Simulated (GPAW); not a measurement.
# KF (Pm-3m): G0W0 on several meshes in GPAW

Wanted: mesh dependence and cost of G0W0 for KF (Pm-3m).

Main program and level: GPAW 26.7.0; LDA and many-body steps on it, plane waves.

## 1. The structure

Symmetry: Pm-3m, No. 221, cubic system. Conventional cell: a = 3.259 Å, b = 3.259 Å, c = 3.259 Å, α = 90.00°, β = 90.00°, γ = 90.00°. K has 8 F at 2.82 Å nearest. Nearest to F lie 8 K at 2.82 Å. Farther neighbours and most contacts between anions are not listed.

As a file:

```xyz
2
Lattice="3.2590 0.0000 0.0000 0.0000 3.2590 0.0000 0.0000 0.0000 3.2590" Properties=species:S:1:pos:R:3 pbc="T T T"
K     0.0000    0.0000    0.0000
F     1.6295    1.6295    1.6295
```

The cell and positions are those that the Materials Project relaxed with its own functionals (PBE, PBE+U or r2SCAN), kept fixed. This is not the form that KF usually takes at ambient conditions.

## 2. Empty states on the mesh, 4×4×4 mesh, 320 bands

This step: GPAW 26.7.0; DFT, LDA, plane waves, PAW.

The sums over transitions need many empty states on a uniform mesh; this step solves for them.

run.py

```python
import json
import numpy as np
from gpaw.mpi import world
from gpaw import GPAW

calc = GPAW('gs.gpw').fixed_density(kpts={'size': (4, 4, 4), 'gamma': True},
    parallel={'domain': 1, 'band': 1},
    txt='nscf.txt')
calc.diagonalize_full_hamiltonian(nbands=320)
calc.write('full.gpw', mode='all')
res = {}
kpts = calc.get_ibz_k_points()
res['kpts'] = kpts
res['eigenvalues'] = [calc.get_eigenvalues(kpt=k) for k in range(len(kpts))]
res['n_electrons'] = calc.get_number_of_electrons()

if world.rank == 0:
    with open('result.json', 'w') as f:
        json.dump(res, f, default=lambda x: x.tolist())
```

The run is started by

```console
$ mpirun -n 4 gpaw python run.py
```

Numbers of over 12 decimals in the logs are rounded to 6 here.

The log of the run:

```text
Diagonalizing LCAO Hamiltonian
Converting LCAO to pw mode
convergence criteria:
- Maximum integral of absolute [eigenst]ate change: 4e-08 eV^2 / valence electron
maximum number of iterations: 100

SCF iterations
|iter     |     time |      energy | eigst |  dens |
|iter:   1|  |             | +2.29 |       |
|iter:   2|  |             | +1.19 |       |
|iter:   3|  |             | -0.08 |       |
[...]
|iter:   8|  |             | -6.13 |       |
|iter:   9|  |             | -7.19 |       |
|iter:  10|  |             | -8.12c|       |
SCF steps: 10
  __  _  _
 | _ |_)|_||  |
 |__||  | ||/\| - 26.7.0

Input parameters:
  mode=PW(ecut=600.0),
  convergence={'density': 1e-06, 'bands': -3},
  gpts=array([20, 20, 20]),
  kpts=MonkhorstPack(size=(4, 4, 4), gamma=True),
  maxiter=100,
  nbands=15,
  occupations=Occupations(name='fermi-dirac', width=0.001, fixmagmom=False),
  parallel={'domain': 1, 'band': 1},
  xc=XC(name='LDA')
Matrix size: 1189x1189
# Writing to full.gpw (mode='all')
  [... matrices ...]

timing:  # [seconds]
  Total: 4.513  # ━━━━━━━━━━━━━━━━━━━━━━━━━━━━━━━━━━━━━━━━━━━━━━━━━━━━━━━━━━━
```

It took 7.5 s on 4 MPI ranks of Arm Neoverse V2, shared host; peak memory 1 GiB; 29 s of CPU time.

Numbers from this step:

```yaml
gap: 5.916 eV
k_of_the_valence_top: 0.5, 0.5, 0
k_of_the_conduction_bottom: 0, 0, 0
least_direct_gap: 5.968 eV
k_points_computed: 10
lowest_point_of_the_top_converged_band_above_the_valence_top: 240.8900 eV
```

On this mesh the gap is 5.916 eV.

## 3. 4×4×4

Now the one-shot GW correction: screening in the RPA, then the self-energy of the levels asked for.

This step: G0W0 on LDA, plane waves, PAW.

run.py

```python
import json
import numpy as np
from gpaw.mpi import world
from gpaw.response.g0w0 import G0W0

gw = G0W0('full.gpw',
    filename='gw',
    kpts=[0, 7],
    bands=(6, 10),
    ecut=75,
    nbands=51,
    integrate_gamma='WS',
    ppa=True)
gw.calculate()
res = {mode: {k: v for k, v in r.items() if k != 'sigma_eskwn'}
       for mode, r in gw.all_results.items()}

if world.rank == 0:
    with open('result.json', 'w') as f:
        json.dump(res, f, default=lambda x: x.tolist())
```

The run is started by

```console
$ mpirun -n 4 gpaw python run.py
```

The log of the run:

```text
Using integrator: PointIntegrator
FrequencyGridDescriptor(from 0.000+0.000j to 0.000+27.211j eV, 2 points)
Nonperiodic BCs:  [False False False]
Using integrator: PointIntegrator
FrequencyGridDescriptor(from 0.000+0.000j to 0.000+27.211j eV, 2 points)
Nonperiodic BCs:  [False False False]
  ___  _ _ _
 |   || | | |
 | | || | | |
 |__ ||_____|
 |___|

BZ k-points: Symmetries present (total): 48

  [... matrices ...]
64 k-points: 4 x 4 x 4 Monkhorst-Pack grid + [1/8,1/8,1/8]
10 k-points in the irreducible part of the Brillouin zone
       k-points in crystal coordinates                weights
   0:     0.00000000    0.00000000    0.00000000          1/64
   1:     0.25000000    0.00000000    0.00000000          6/64
   2:     0.25000000    0.25000000    0.00000000         12/64
   3:     0.25000000    0.25000000    0.25000000          8/64
   4:     0.50000000    0.00000000    0.00000000          3/64
   5:     0.50000000    0.25000000    0.00000000         12/64
   6:     0.50000000    0.25000000    0.25000000         12/64
   7:     0.50000000    0.50000000    0.00000000          3/64
   8:     0.50000000    0.50000000    0.25000000          6/64
   9:     0.50000000    0.50000000    0.50000000          1/64

Distributing spins, k-points and bands (1 x 2 x 4) over 4 processes
Number of blocks: 1

Quasi particle states:
k-points (IBZ indices): [0, 7]
Band range: (6, 10)
  [... matrices ...]
Computational parameters:
Plane wave cut-off: 75 eV
Number of bands: 51
Coulomb cutoff: None
Broadening: 0.1 eV

fxc modes: GW
Kernel: RPA
Using Godby-Needs plasmon-pole approximation:
  Fitting energy: i*E0, E0 = 1.000 Hartree
Summing all q:

Calculating screened Coulomb potential
No Coulomb truncation
FrequencyGridDescriptor(from 0.000+0.000j to 0.000+27.211j eV, 2 points)
Removing empty qpoint cache files...

Calculating chi0 body with:
    Ground state adapter containing:
    Number of spins: 1
    Number of kpoints: 64
    Number of irreducible kpoints: 10
    Number of completely occupied states: 8
    Number of partially occupied states: 8
    Occupied states memory: 0.9765625 M / cpu

    Linear response parametrization:
    q_c: [0.0, 0.0, 0.0]
    Number of frequency points: 2
    Planewave cutoff: 75.0
    Number of bands: 51
    Number of planewaves: 57
    Broadening (eta): 1e-06
    comm.size: 4
    kncomm.size: 4
    blockcomm.size: 1

    Memory estimate of potentially large arrays:
        chi0_wGG: 0.099152 M / cpu
Integrating chi0 body.

Symmetries of q_c:
    Direct symmetries (Uq -> q): 48
    Indirect symmetries (TUq -> q): 0
In total 48 allowed symmetries.

  [... matrices ...]
10 groups of equivalent kpoints. 84.375% reduction.

Integral kind: response function
Integrating chi0 head and wings.

Symmetries of q_c:
    Direct symmetries (Uq -> q): 48
    Indirect symmetries (TUq -> q): 0
In total 48 allowed symmetries.

  [... matrices ...]
10 groups of equivalent kpoints. 84.375% reduction.

Integral kind: response function wings

Calculating chi0 body with:
    Ground state adapter containing:
    Number of spins: 1
    Number of kpoints: 64
    Number of irreducible kpoints: 10
    Number of completely occupied states: 8
    Number of partially occupied states: 8
    Occupied states memory: 0.9765625 M / cpu

    Linear response parametrization:
[... the further q-points ...]

Results:
f:      Occupation numbers
eps:     KS-eigenvalues [eV]
vxc:     KS vxc [eV]
exx:     Exact exchange [eV]
sigma:   Self-energies [eV]
dsigma:  Self-energy derivatives
Z:       Renormalization factors
qp:      QP-energies [eV]

k-point 0 (0): (0.000, 0.000, 0.000)                GW
band       f     eps     vxc     exx   sigma  dsigma       Z      qp
                                                                   GW
   6   1.000   0.172 -23.293 -30.664   4.981  -0.237   0.808  -1.759
   7   1.000   0.172 -23.293 -30.665   4.981  -0.237   0.808  -1.761
   8   0.000   6.140 -11.158  -6.051  -3.077  -0.123   0.891   7.949
   9   0.000   8.313 -11.299  -5.111  -3.053  -0.124   0.890  11.102

k-point 1 (7): (0.500, 0.500, 0.000)                GW
band       f     eps     vxc     exx   sigma  dsigma       Z      qp
                                                                   GW
   6   1.000  -0.407 -22.183 -29.555   4.829  -0.235   0.810  -2.466
   7   1.000   0.224 -23.379 -30.805   5.034  -0.238   0.808  -1.708
   8   0.000   8.487 -11.804  -5.797  -3.018  -0.125   0.889  11.144
   9   0.000   8.955 -11.423  -5.243  -3.170  -0.125   0.889  11.631
```

It took 7.3 s on 4 MPI ranks; peak memory 0.93 GiB.

Numbers from this step:

```
G0W0 gap on the points computed              : 9.657 eV
least direct G0W0 gap on the computed points : 9.709 eV
Z at the valence top                         : 0.8076
Z at the conduction bottom                   : 0.8908
starting gap on the mesh                     : 5.916 eV
k of the valence top                         : 0.5, 0.5, 0
k of the conduction bottom                   : 0, 0, 0
```

The gap on the mesh goes from 5.92 eV to 9.66 eV, a correction of +3.74 eV.

## 4. Empty states on the mesh, 6×6×6 mesh, 61 bands

This step: DFT, LDA, plane waves, PAW.

run.py

```python
import json
import numpy as np
from gpaw.mpi import world
from gpaw import GPAW

calc = GPAW('gs.gpw').fixed_density(kpts={'size': (6, 6, 6), 'gamma': True},
    nbands=71,
    convergence={'bands': 61},
    txt='nscf.txt')
calc.write('full.gpw', mode='all')
res = {}
kpts = calc.get_ibz_k_points()
res['kpts'] = kpts
res['eigenvalues'] = [calc.get_eigenvalues(kpt=k) for k in range(len(kpts))]
res['n_electrons'] = calc.get_number_of_electrons()

if world.rank == 0:
    with open('result.json', 'w') as f:
        json.dump(res, f, default=lambda x: x.tolist())
```

The run is started by

```console
$ mpirun -n 4 gpaw python run.py
```

The log of the run:

```text
Diagonalizing LCAO Hamiltonian
Converting LCAO to pw mode
convergence criteria:
- Maximum integral of absolute [eigenst]ate change: 4e-08 eV^2 / valence electron
maximum number of iterations: 100

SCF iterations
|iter     |     time |      energy | eigst |  dens |
|iter:   1|  |             | +4.18 |       |
|iter:   2|  |             | +2.88 |       |
|iter:   3|  |             | +1.43 |       |
[...]
|iter:  11|  |             | -6.89 |       |
|iter:  12|  |             | -7.35 |       |
|iter:  13|  |             | -7.79c|       |
SCF steps: 13
  __  _  _
 | _ |_)|_||  |
 |__||  | ||/\| - 26.7.0

Input parameters:
  mode=PW(ecut=600.0),
  convergence={'bands': 61},
  gpts=array([20, 20, 20]),
  kpts=MonkhorstPack(size=(6, 6, 6), gamma=True),
  maxiter=100,
  nbands=71,
  occupations=Occupations(name='fermi-dirac', width=0.001, fixmagmom=False),
  parallel={},
  xc=XC(name='LDA')
# Writing to full.gpw (mode='all')
  [... matrices ...]

timing:  # [seconds]
  Total: 0.035  # ━━━━━━━━━━━━━━━━━━━━━━━━━━━━━━━━━━━━━━━━━━━━━━━━━━━━━━━━━━━
```

The job ended after 8.1 s (4 MPI ranks; peak memory 0.66 GiB).

This step gave:

```
gap                                                           : 5.916 eV
k of the valence top                                          : 0.5, 0.5, 0
k of the conduction bottom                                    : 0, 0, 0
least direct gap                                              : 5.968 eV
k points computed                                             : 20
lowest point of the top converged band, above the valence top : 68.9496 eV
```

On this mesh the gap is 5.916 eV.

## 5. 6×6×6

This step: G0W0 on LDA, plane waves, PAW.

run.py

```python
import json
import numpy as np
from gpaw.mpi import world
from gpaw.response.g0w0 import G0W0

gw = G0W0('full.gpw',
    filename='gw',
    kpts=[0, 16],
    bands=(6, 10),
    ecut=75,
    nbands=51,
    integrate_gamma='WS',
    ppa=True)
gw.calculate()
res = {mode: {k: v for k, v in r.items() if k != 'sigma_eskwn'}
       for mode, r in gw.all_results.items()}

if world.rank == 0:
    with open('result.json', 'w') as f:
        json.dump(res, f, default=lambda x: x.tolist())
```

The run is started by

```console
$ mpirun -n 4 gpaw python run.py
```

The log of the run:

```text
Using integrator: PointIntegrator
FrequencyGridDescriptor(from 0.000+0.000j to 0.000+27.211j eV, 2 points)
Nonperiodic BCs:  [False False False]
Using integrator: PointIntegrator
FrequencyGridDescriptor(from 0.000+0.000j to 0.000+27.211j eV, 2 points)
Nonperiodic BCs:  [False False False]
  ___  _ _ _
 |   || | | |
 | | || | | |
 |__ ||_____|
 |___|

BZ k-points: Symmetries present (total): 48

  [... matrices ...]
216 k-points: 6 x 6 x 6 Monkhorst-Pack grid + [1/12,1/12,1/12]
20 k-points in the irreducible part of the Brillouin zone
       k-points in crystal coordinates                weights
   0:     0.00000000    0.00000000    0.00000000          1/216
   1:     0.16666667    0.00000000    0.00000000          6/216
   2:     0.16666667    0.16666667    0.00000000         12/216
[...]
9:     0.33333333    0.33333333    0.33333333          8/216
          ...
  19:     0.50000000    0.50000000    0.50000000          1/216

Distributing spins, k-points and bands (1 x 2 x 4) over 4 processes
Number of blocks: 1

Quasi particle states:
k-points (IBZ indices): [0, 16]
Band range: (6, 10)
  [... matrices ...]
Computational parameters:
Plane wave cut-off: 75 eV
Number of bands: 51
Coulomb cutoff: None
Broadening: 0.1 eV

fxc modes: GW
Kernel: RPA
Using Godby-Needs plasmon-pole approximation:
  Fitting energy: i*E0, E0 = 1.000 Hartree
Summing all q:

Calculating screened Coulomb potential
No Coulomb truncation
FrequencyGridDescriptor(from 0.000+0.000j to 0.000+27.211j eV, 2 points)
Removing empty qpoint cache files...

Calculating chi0 body with:
    Ground state adapter containing:
    Number of spins: 1
    Number of kpoints: 216
    Number of irreducible kpoints: 20
    Number of completely occupied states: 8
[...]
q_c: [1.3877787807814457e-17, 1.3877787807814457e-17, 1.3877787807814457e-17]
    Number of frequency points: 2
    Planewave cutoff: 75.0
    Number of bands: 51
    Number of planewaves: 57
    Broadening (eta): 1e-06
    comm.size: 4
    kncomm.size: 4
    blockcomm.size: 1

    Memory estimate of potentially large arrays:
        chi0_wGG: 0.099152 M / cpu
Integrating chi0 body.

Symmetries of q_c:
    Direct symmetries (Uq -> q): 48
    Indirect symmetries (TUq -> q): 0
In total 48 allowed symmetries.

  [... matrices ...]
20 groups of equivalent kpoints. 90.740741% reduction.

Integral kind: response function
Integrating chi0 head and wings.

Symmetries of q_c:
    Direct symmetries (Uq -> q): 48
    Indirect symmetries (TUq -> q): 0
In total 48 allowed symmetries.

  [... matrices ...]
20 groups of equivalent kpoints. 90.740741% reduction.

Integral kind: response function wings

Calculating chi0 body with:
    Ground state adapter containing:
    Number of spins: 1
    Number of kpoints: 216
    Number of irreducible kpoints: 20
    Number of completely occupied states: 8
    Number of partially occupied states: 8
[... the further q-points ...]

Results:
f:      Occupation numbers
eps:     KS-eigenvalues [eV]
vxc:     KS vxc [eV]
exx:     Exact exchange [eV]
sigma:   Self-energies [eV]
dsigma:  Self-energy derivatives
Z:       Renormalization factors
qp:      QP-energies [eV]

k-point 0 (0): (0.000, 0.000, 0.000)                GW
band       f     eps     vxc     exx   sigma  dsigma       Z      qp
                                                                   GW
   6   1.000   0.172 -23.293 -30.661   4.989  -0.240   0.806  -1.746
   7   1.000   0.172 -23.293 -30.661   4.989  -0.240   0.806  -1.746
   8   0.000   6.140 -11.158  -6.061  -3.069  -0.122   0.891   7.948
[...]
k-point 1 (16): (0.500, 0.500, 0.000)                GW
band       f     eps     vxc     exx   sigma  dsigma       Z      qp
                                                                   GW
[...]
8   0.000   8.487 -11.804  -5.799  -3.013  -0.125   0.889  11.146
   9   0.000   8.955 -11.423  -5.243  -3.163  -0.125   0.889  11.637
```

The job ended after 22 s (4 MPI ranks; peak memory 0.91 GiB).

This step gave:

* G0W0 gap on the points computed: 9.641 eV
* least direct G0W0 gap on the computed points: 9.694 eV
* Z at the valence top: 0.8055
* Z at the conduction bottom: 0.8910
* starting gap on the mesh: 5.916 eV
* k of the valence top: 0.5, 0.5, 0
* k of the conduction bottom: 0, 0, 0

Against G0W0 in GPAW (4×4×4 mesh, 51 bands, screening to 75 eV, Godby-Needs plasmon pole), the gap moves by −0.017 eV.

## 6. Side by side

Times are wall times on 4 MPI ranks of Arm Neoverse V2, shared host, good to a factor of about two.

| run | mesh | bands | screening cutoff (eV) | DFT gap (eV) | gap on the mesh (eV) | direct (eV) | time |
| --- | --- | --- | --- | --- | --- | --- | --- |
| 4×4×4 | 4×4×4 | 51 | 75 | 5.916 | 9.657 | 9.709 | 7.3 s |
| 6×6×6 | 6×6×6 | 51 | 75 | 5.916 | 9.641 | 9.694 | 22 s |

## 7. Summary of results

| Property | Result |
| --- | --- |
| 4×4×4 | 9.657 eV |
| 6×6×6 | 9.641 eV |
| known limits | not at the basis limit; coarse k mesh |

In words: 6×6×6: −0.017 eV against 4×4×4. Bands and cutoff are finite, so the gap is not at the basis limit. The miss can reach some tenths of an eV and take either sign; the mesh is an error of its own. These stock PAW sets were not made for GW. In the G0W0 runs levels were corrected at 2 k points alone, so a gap called «on the mesh» is the least over those, and an edge elsewhere would be missed. The 4×4×4 mesh is coarse for this cell, which bears on the long-range parts of exchange and screening.

[Paths, hosts, dates, memory and timing lines, banners, echoed tables and standing remarks are left out of the program output.]

[Logs are printed without paths, hosts, clocks, repeated set-up lines and the standing remarks that a program may print on its own settings, such as how far it seeks lower states.]

[Runs of the session that timed out or met a known fault of the program may be left out.]

[Hosts, paths, dates, database ids (printed as entryN), source tags and the programs' standing remarks are cut or masked in the printed files.]
